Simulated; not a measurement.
## NaTaSe2 (R3m): the Drude term of Re ε in the infrared

Re ε of NaTaSe2 (R3m) along x at low photon energies is read from one computed spectrum; the carriers' damping was typed as γ = 0.1 eV. x, y and z are the Cartesian axes of the input cell.

Symmetry: R3m, No. 160, trigonal system. Conventional cell: a = 3.571 Å, b = 3.571 Å, c = 22.985 Å, α = 90.00°, β = 90.00°, γ = 120.00°. Ta on site a has 6 Se at 2.64 Å as nearest neighbours. Se on site a is surrounded by 3 Ta at 2.64 Å and 3 Na at 3.01 Å. Se on site a has 3 Ta at 2.64 Å and 3 Na at 2.99 Å as nearest neighbours. Na on site a is surrounded by 6 Se at 2.99 to 3.01 Å.

Method: PBE, independent particles, k-mesh 14×14×14 with interpolation inside its cells, Gaussian parameter 0.1 eV.

Launch of the response step: `dft run input.yaml --threads 4 --pin off --max-ram 8192MiB --backend cpu --events-out ev --progress --plain --runs-dir out`. The run took 3.3 min, on 4 threads of Intel(R) Xeon(R) 6975P-C (Granite Rapids) (shared host).

```
photon energy E (eV)  wavelength (µm)    Re ε
                0.25             4.96       ?
                0.30             4.13  -110.8
                0.35             3.54   -91.2
                0.40             3.10   -85.8
                0.50             2.48   -77.1
                0.60             2.07   -59.6
                0.70             1.77   -44.1
```

A Drude term over a constant background gives Re ε = ε_b − ωp²/(E² + γ²), linear in 1/(E² + γ²).

Working, on the rows shown:

| x = 1/(E² + γ²) (eV⁻²) | y = Re ε |
| --- | --- |
| 10 | -110.8 |
| 7.54717 | -91.2 |
| 5.88235 | -85.8 |
| 3.84615 | -77.1 |
| 2.7027 | -59.6 |
| 2 | -44.1 |

Means: x̄ = 5.3297, ȳ = -78.1. Σ(x − x̄)(y − ȳ) = -349.3, Σ(x − x̄)² = 47.22. Slope = -349.3 / 47.22 = -7.397; intercept = ȳ − slope · x̄ = -38.675. The line misses the rows shown by at most 10.

Q: Fill in the last column of the withheld row.

A: At x = 13.793 the line gives y = -140.7. The run gave -157.3, so the extrapolation is off by 17, 15 % of the range in the table.

Refitted with all rows, the slope is -8.505 and the intercept -33.799. These give ωp = √(−slope) = 2.92 eV, against 4.04 eV from the program's Fermi-surface sum, and an intercept of -33.8. Taking the program's Drude term off the rows leaves 68 at the lowest energy and -11 at the highest, so the background isn't constant: interband transitions lie in or near the window, and neither fitted number can be trusted. The structure is a model and need not exist. The values come from a sum over the points of one k-mesh and carry its error, which is largest for Fermi-surface quantities. Spin-orbit coupling is left out.

[Logs are printed without paths, hosts, clocks, repeated set-up lines and the standing remarks that a program may print on its own settings, such as how far it seeks lower states.]
